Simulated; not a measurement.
# Sr: what the settings do to the optical spectrum

How far do the settings move the optical read-outs of Sr?

Calculated with an electronic-structure code; DFT, PBE, plane-wave PAW, default files, scalar-relativistic, independent-particle optical response without local fields.

Report form: the programs' logs are mostly left out.

**1. The structure**

It takes space group Fm-3m (No. 225, cubic). Conventional cell: a = 6.085 Å, b = 6.085 Å, c = 6.085 Å, α = 90.00°, β = 90.00°, γ = 90.00°. Nearest to Sr lie 12 Sr at 4.30 Å.

**2. Spectrum**

The spectrum is a sum over vertical transitions between filled and empty bands at the fixed density, so many empty bands are needed.

input.yaml

```yaml
crystal:
  lattice:
    - [0.0, 3.04235, 3.04235]
    - [3.04235, 0.0, 3.04235]
    - [3.04235, 3.04235, 0.0]
  atoms:
    - { symbol: Sr, position: [0.0, 0.0, 0.0] }
kpoints:
  mp_grid: { grid: [8, 8, 8] }
scf:
  occupations: { method: fermi_dirac, width: 0.05 }
hamiltonian:
  xc: pbe
  pseudopotentials: { kind: paw }
output:
  optics:
    e_range: [0, 20]
    de: 0.05
    sigma: 0.1
    drude_damping: 0.05
    nscf_kmesh: { grid: [10, 10, 10] }
    bands: { spectra_wanted_up_to: 20 }
```

Command:

```
dft run input.yaml --threads 4 --pin off --max-ram 8192MiB --backend cpu --events-out ev --progress --plain --runs-dir out
```

It took 5.1 s on 4 threads of AMD EPYC 7R13 (Zen 3), shared host; peak memory 0.99 GiB.

Numbers from this step:

```
main peak of the optical conductivity above 1 eV, first axis : 19.05 eV
centre of weight of the strongest loss peak in the window    : 7.283 eV
Drude plasma energy, first axis                              : 2.819 eV
bands summed                                                 : 30
spectra valid up to                                          : 24.49 eV
program's estimate of the k-sum error in Im epsilon          : 0.19 %
electrons in the f-sum                                       : 9.106
```

The Im ε, any direction by photon energy; read off at these points:

```csv
photon energy (eV),"Im ε, any direction"
1,28.6
2,4.53
3,1.97
4,1.25
5,1.32
6,1.20
7,0.237
8,0.206
9,0.124
10,0.0789
11,0.0346
12,0.0266
13,0.0186
14,0.0211
15,0.0319
16,0.0198
17,0.0348
18,0.0200
19,1.68
20,1.15
```

**3. Functional LDA**

Another local or semilocal functional on the same cell shows how much of the result is the choice of functional.

This step: DFT, LDA, plane-wave PAW, default files, scalar-relativistic, independent-particle optical response without local fields.

Changes to input.yaml since step 2:

```diff
@@ -12,3 +12,3 @@
 hamiltonian:
-  xc: pbe
+  xc: lda
   pseudopotentials: { kind: paw }
```

Run time: 5 s. Hardware: 4 threads; peak memory 1 GiB; 18 s of CPU time.

Numbers from this step:

* main peak of the optical conductivity above 1 eV, first axis: 18.97 eV
* centre of weight of the strongest loss peak in the window: 7.238 eV
* Drude plasma energy, first axis: 2.640 eV
* spectra valid up to: 24.39 eV
* electrons in the f-sum: 9.100

The runs together. Table of Im ε by photon energy; read off at these points:

```
photon energy (eV)  base run  functional LDA
               0.5      41.4            40.8
               1.0      28.6            30.0
               1.5      14.3            15.6
               2.0      4.53            5.16
               2.5      2.98            3.48
               3.0      1.97            1.91
               3.5      1.00           0.975
               4.0      1.25            1.61
               4.5      1.49            1.44
               5.0      1.32            1.76
               5.5      1.70            1.78
               6.0      1.20            1.05
               6.5     0.753           0.627
               7.0     0.237           0.199
               7.5     0.193           0.168
               8.0     0.206           0.178
               8.5     0.183           0.166
               9.0     0.124           0.107
               9.5     0.119           0.106
              10.0    0.0789          0.0701
              10.5    0.0572          0.0502
              11.0    0.0346          0.0301
              11.5    0.0173          0.0152
              12.0    0.0266          0.0243
              12.5    0.0211          0.0220
              13.0    0.0186          0.0182
              13.5    0.0188          0.0193
              14.0    0.0211          0.0225
              14.5    0.0279          0.0325
              15.0    0.0319          0.0365
              15.5    0.0188          0.0229
              16.0    0.0198          0.0216
              16.5    0.0204          0.0220
              17.0    0.0348          0.0356
              17.5    0.0225          0.0258
              18.0    0.0200          0.0221
              18.5    0.0915           0.113
              19.0      1.68            1.81
              19.5      1.51            1.58
              20.0      1.15            1.17
```

The Drude plasma energy along the first axis goes from 2.82 to 2.64 eV and the centre of weight of the strongest loss peak goes from 7.28 to 7.24 eV, at about the same cost.

**4. Functional r2SCAN**

The geometry of step 2 again, with the functional and the cutoff changed.

One rung up from the GGA: a meta-GGA.

This step: DFT, r2SCAN, plane-wave PAW, default files, scalar-relativistic, independent-particle optical response without local fields.

Changes to input.yaml since step 3:

```diff
@@ -12,3 +12,3 @@
 hamiltonian:
-  xc: lda
+  xc: r2scan
   pseudopotentials: { kind: paw }
```

Total energies of two functionals don't compare. The cutoff isn't typed and follows the default for these files.

Elapsed: 9 s, on 4 threads; peak memory 1.1 GiB.

Numbers from this step:

* centre of weight of the strongest loss peak in the window: 7.751 eV
* Drude plasma energy, first axis: 3.355 eV
* spectra valid up to: 26.28 eV
* program's estimate of the k-sum error in Im epsilon: 0.22 %
* electrons in the f-sum: 9.578

The runs together. The Im ε by photon energy; read off at these points:

```csv
photon energy (eV),base run,functional r2SCAN
0.5,41.4,42.4
1.0,28.6,22.9
1.5,14.3,13.2
2.0,4.53,4.18
2.5,2.98,1.99
3.0,1.97,2.08
3.5,1.00,1.49
4.0,1.25,0.690
4.5,1.49,0.876
5.0,1.32,1.45
5.5,1.70,1.29
6.0,1.20,2.33
6.5,0.753,1.27
7.0,0.237,0.815
7.5,0.193,0.304
8.0,0.206,0.239
8.5,0.183,0.243
9.0,0.124,0.227
9.5,0.119,0.159
10.0,0.0789,0.148
10.5,0.0572,0.107
11.0,0.0346,0.0779
11.5,0.0173,0.0580
12.0,0.0266,0.0400
12.5,0.0211,0.0284
13.0,0.0186,0.0268
13.5,0.0188,0.0200
14.0,0.0211,0.0217
14.5,0.0279,0.0183
15.0,0.0319,0.0207
15.5,0.0188,0.0220
16.0,0.0198,0.0261
16.5,0.0204,0.0157
17.0,0.0348,0.0171
17.5,0.0225,0.0176
18.0,0.0200,0.0291
18.5,0.0915,0.0179
19.0,1.68,0.0196
19.5,1.51,0.478
20.0,1.15,1.37
```

The Drude plasma energy along the first axis goes from 2.82 to 3.36 eV and the centre of weight of the strongest loss peak goes from 7.28 to 7.75 eV, at 1.8 times the base run's time.

**5. Spin-orbit coupling**

Spin-orbit coupling splits p, d and f bands, most on heavy atoms, and doubles the states to solve for.

This step: DFT, PBE, plane-wave PAW, default files, with spin-orbit coupling, independent-particle optical response without local fields.

Changes to input.yaml since step 4:

```diff
@@ -12,4 +12,7 @@
 hamiltonian:
-  xc: r2scan
-  pseudopotentials: { kind: paw }
+  xc: pbe
+  pseudopotentials: { kind: paw_fr }
+magnetization:
+  noncollinear: true
+  spin_orbit: true
 output:
```

Elapsed: 36 s, on 4 threads; peak memory 1.5 GiB; 2.3 min of CPU time.

Numbers from this step:

* centre of weight of the strongest loss peak in the window: 7.283 eV
* Drude plasma energy, first axis: 2.761 eV
* bands summed: 60
* spectra valid up to: 24.50 eV
* program's estimate of the k-sum error in Im epsilon: 0.19 %
* electrons in the f-sum: 9.106

The runs together. Table of Im ε by photon energy; read off at these points:

```
photon energy (eV)  base run  spin-orbit coupling
               0.5      41.4                 41.9
               1.0      28.6                 28.6
               1.5      14.3                 14.3
               2.0      4.53                 4.51
               2.5      2.98                 2.97
               3.0      1.97                 1.97
               3.5      1.00                 1.00
               4.0      1.25                 1.24
               4.5      1.49                 1.50
               5.0      1.32                 1.31
               5.5      1.70                 1.70
               6.0      1.20                 1.20
               6.5     0.753                0.757
               7.0     0.237                0.239
               7.5     0.193                0.194
               8.0     0.206                0.207
               8.5     0.183                0.184
               9.0     0.124                0.124
               9.5     0.119                0.119
              10.0    0.0789               0.0791
              10.5    0.0572               0.0573
              11.0    0.0346               0.0347
              11.5    0.0173               0.0173
              12.0    0.0266               0.0267
              12.5    0.0211               0.0212
              13.0    0.0186               0.0186
              13.5    0.0188               0.0188
              14.0    0.0211               0.0212
              14.5    0.0279               0.0279
              15.0    0.0319               0.0319
              15.5    0.0188               0.0188
              16.0    0.0198               0.0199
              16.5    0.0204               0.0204
              17.0    0.0348               0.0347
              17.5    0.0225               0.0225
              18.0    0.0200               0.0253
              18.5    0.0915                0.618
              19.0      1.68                0.968
              19.5      1.51                 1.00
              20.0      1.15                 1.08
```

The Drude plasma energy along the first axis goes from 2.82 to 2.76 eV and the centre of weight of the strongest loss peak stays at 7.28 eV, at 7.0 times the base run's time.

**6. Runs side by side**

Times are for 4 threads of AMD EPYC 7R13 (Zen 3), shared host. The series side by side:

```csv
no.,run,"Drude plasma energy, first axis (eV)",centre of weight of the strongest loss peak in the window (eV),time,memory (GiB)
1,spectrum,2.819,7.283,5.1 s,0.99
2,functional LDA,2.640,7.238,5 s,1.00
3,functional r2SCAN,3.355,7.751,9 s,1.1
4,spin-orbit coupling,2.761,7.283,36 s,1.5
```

**7. Summary of results**

| Property | Result |
| --- | --- |
| main peak of the optical conductivity above 1 eV, first axis | 19.1 eV |
| Drude plasma energy, first axis | 2.82 eV |
| centre of weight of the strongest loss peak in the window, first axis | 7.28 eV |

What this shows: The Drude plasma energy along the first axis moves most in “functional r2SCAN” (+19 %), “functional LDA” (-6 %) and “spin-orbit coupling” (-2 %). Along x the bare Drude plasma energy is 2.8 eV; Re ε first rises through zero at 4.93 eV, higher, since interband strength adds to the carriers'. Across the runs of step 6 the Drude plasma energy, first axis runs from 2.64 eV (functional LDA) to 3.36 eV (functional r2SCAN), while the wall time spans a factor of 7.1. In the base run ε includes the program's bounded estimate of what the bands above those summed add. The carriers' damping of 0.05 eV is typed, not computed; at 0.8 eV the carriers give 3 % of Im ε along the first axis; the rest comes from the sum over bands, which at low energy also holds close bands and the noise of the mesh. The Fermi-Dirac width of 0.05 eV acts as an electron temperature of 580 K in the carriers' term.

[Logs are printed without paths, hosts, clocks, repeated set-up lines and the standing remarks that a program may print on its own settings, such as how far it seeks lower states.]

[Hosts, paths, dates, database ids (printed as entryN), source tags and the programs' standing remarks are cut or masked in the printed files.]
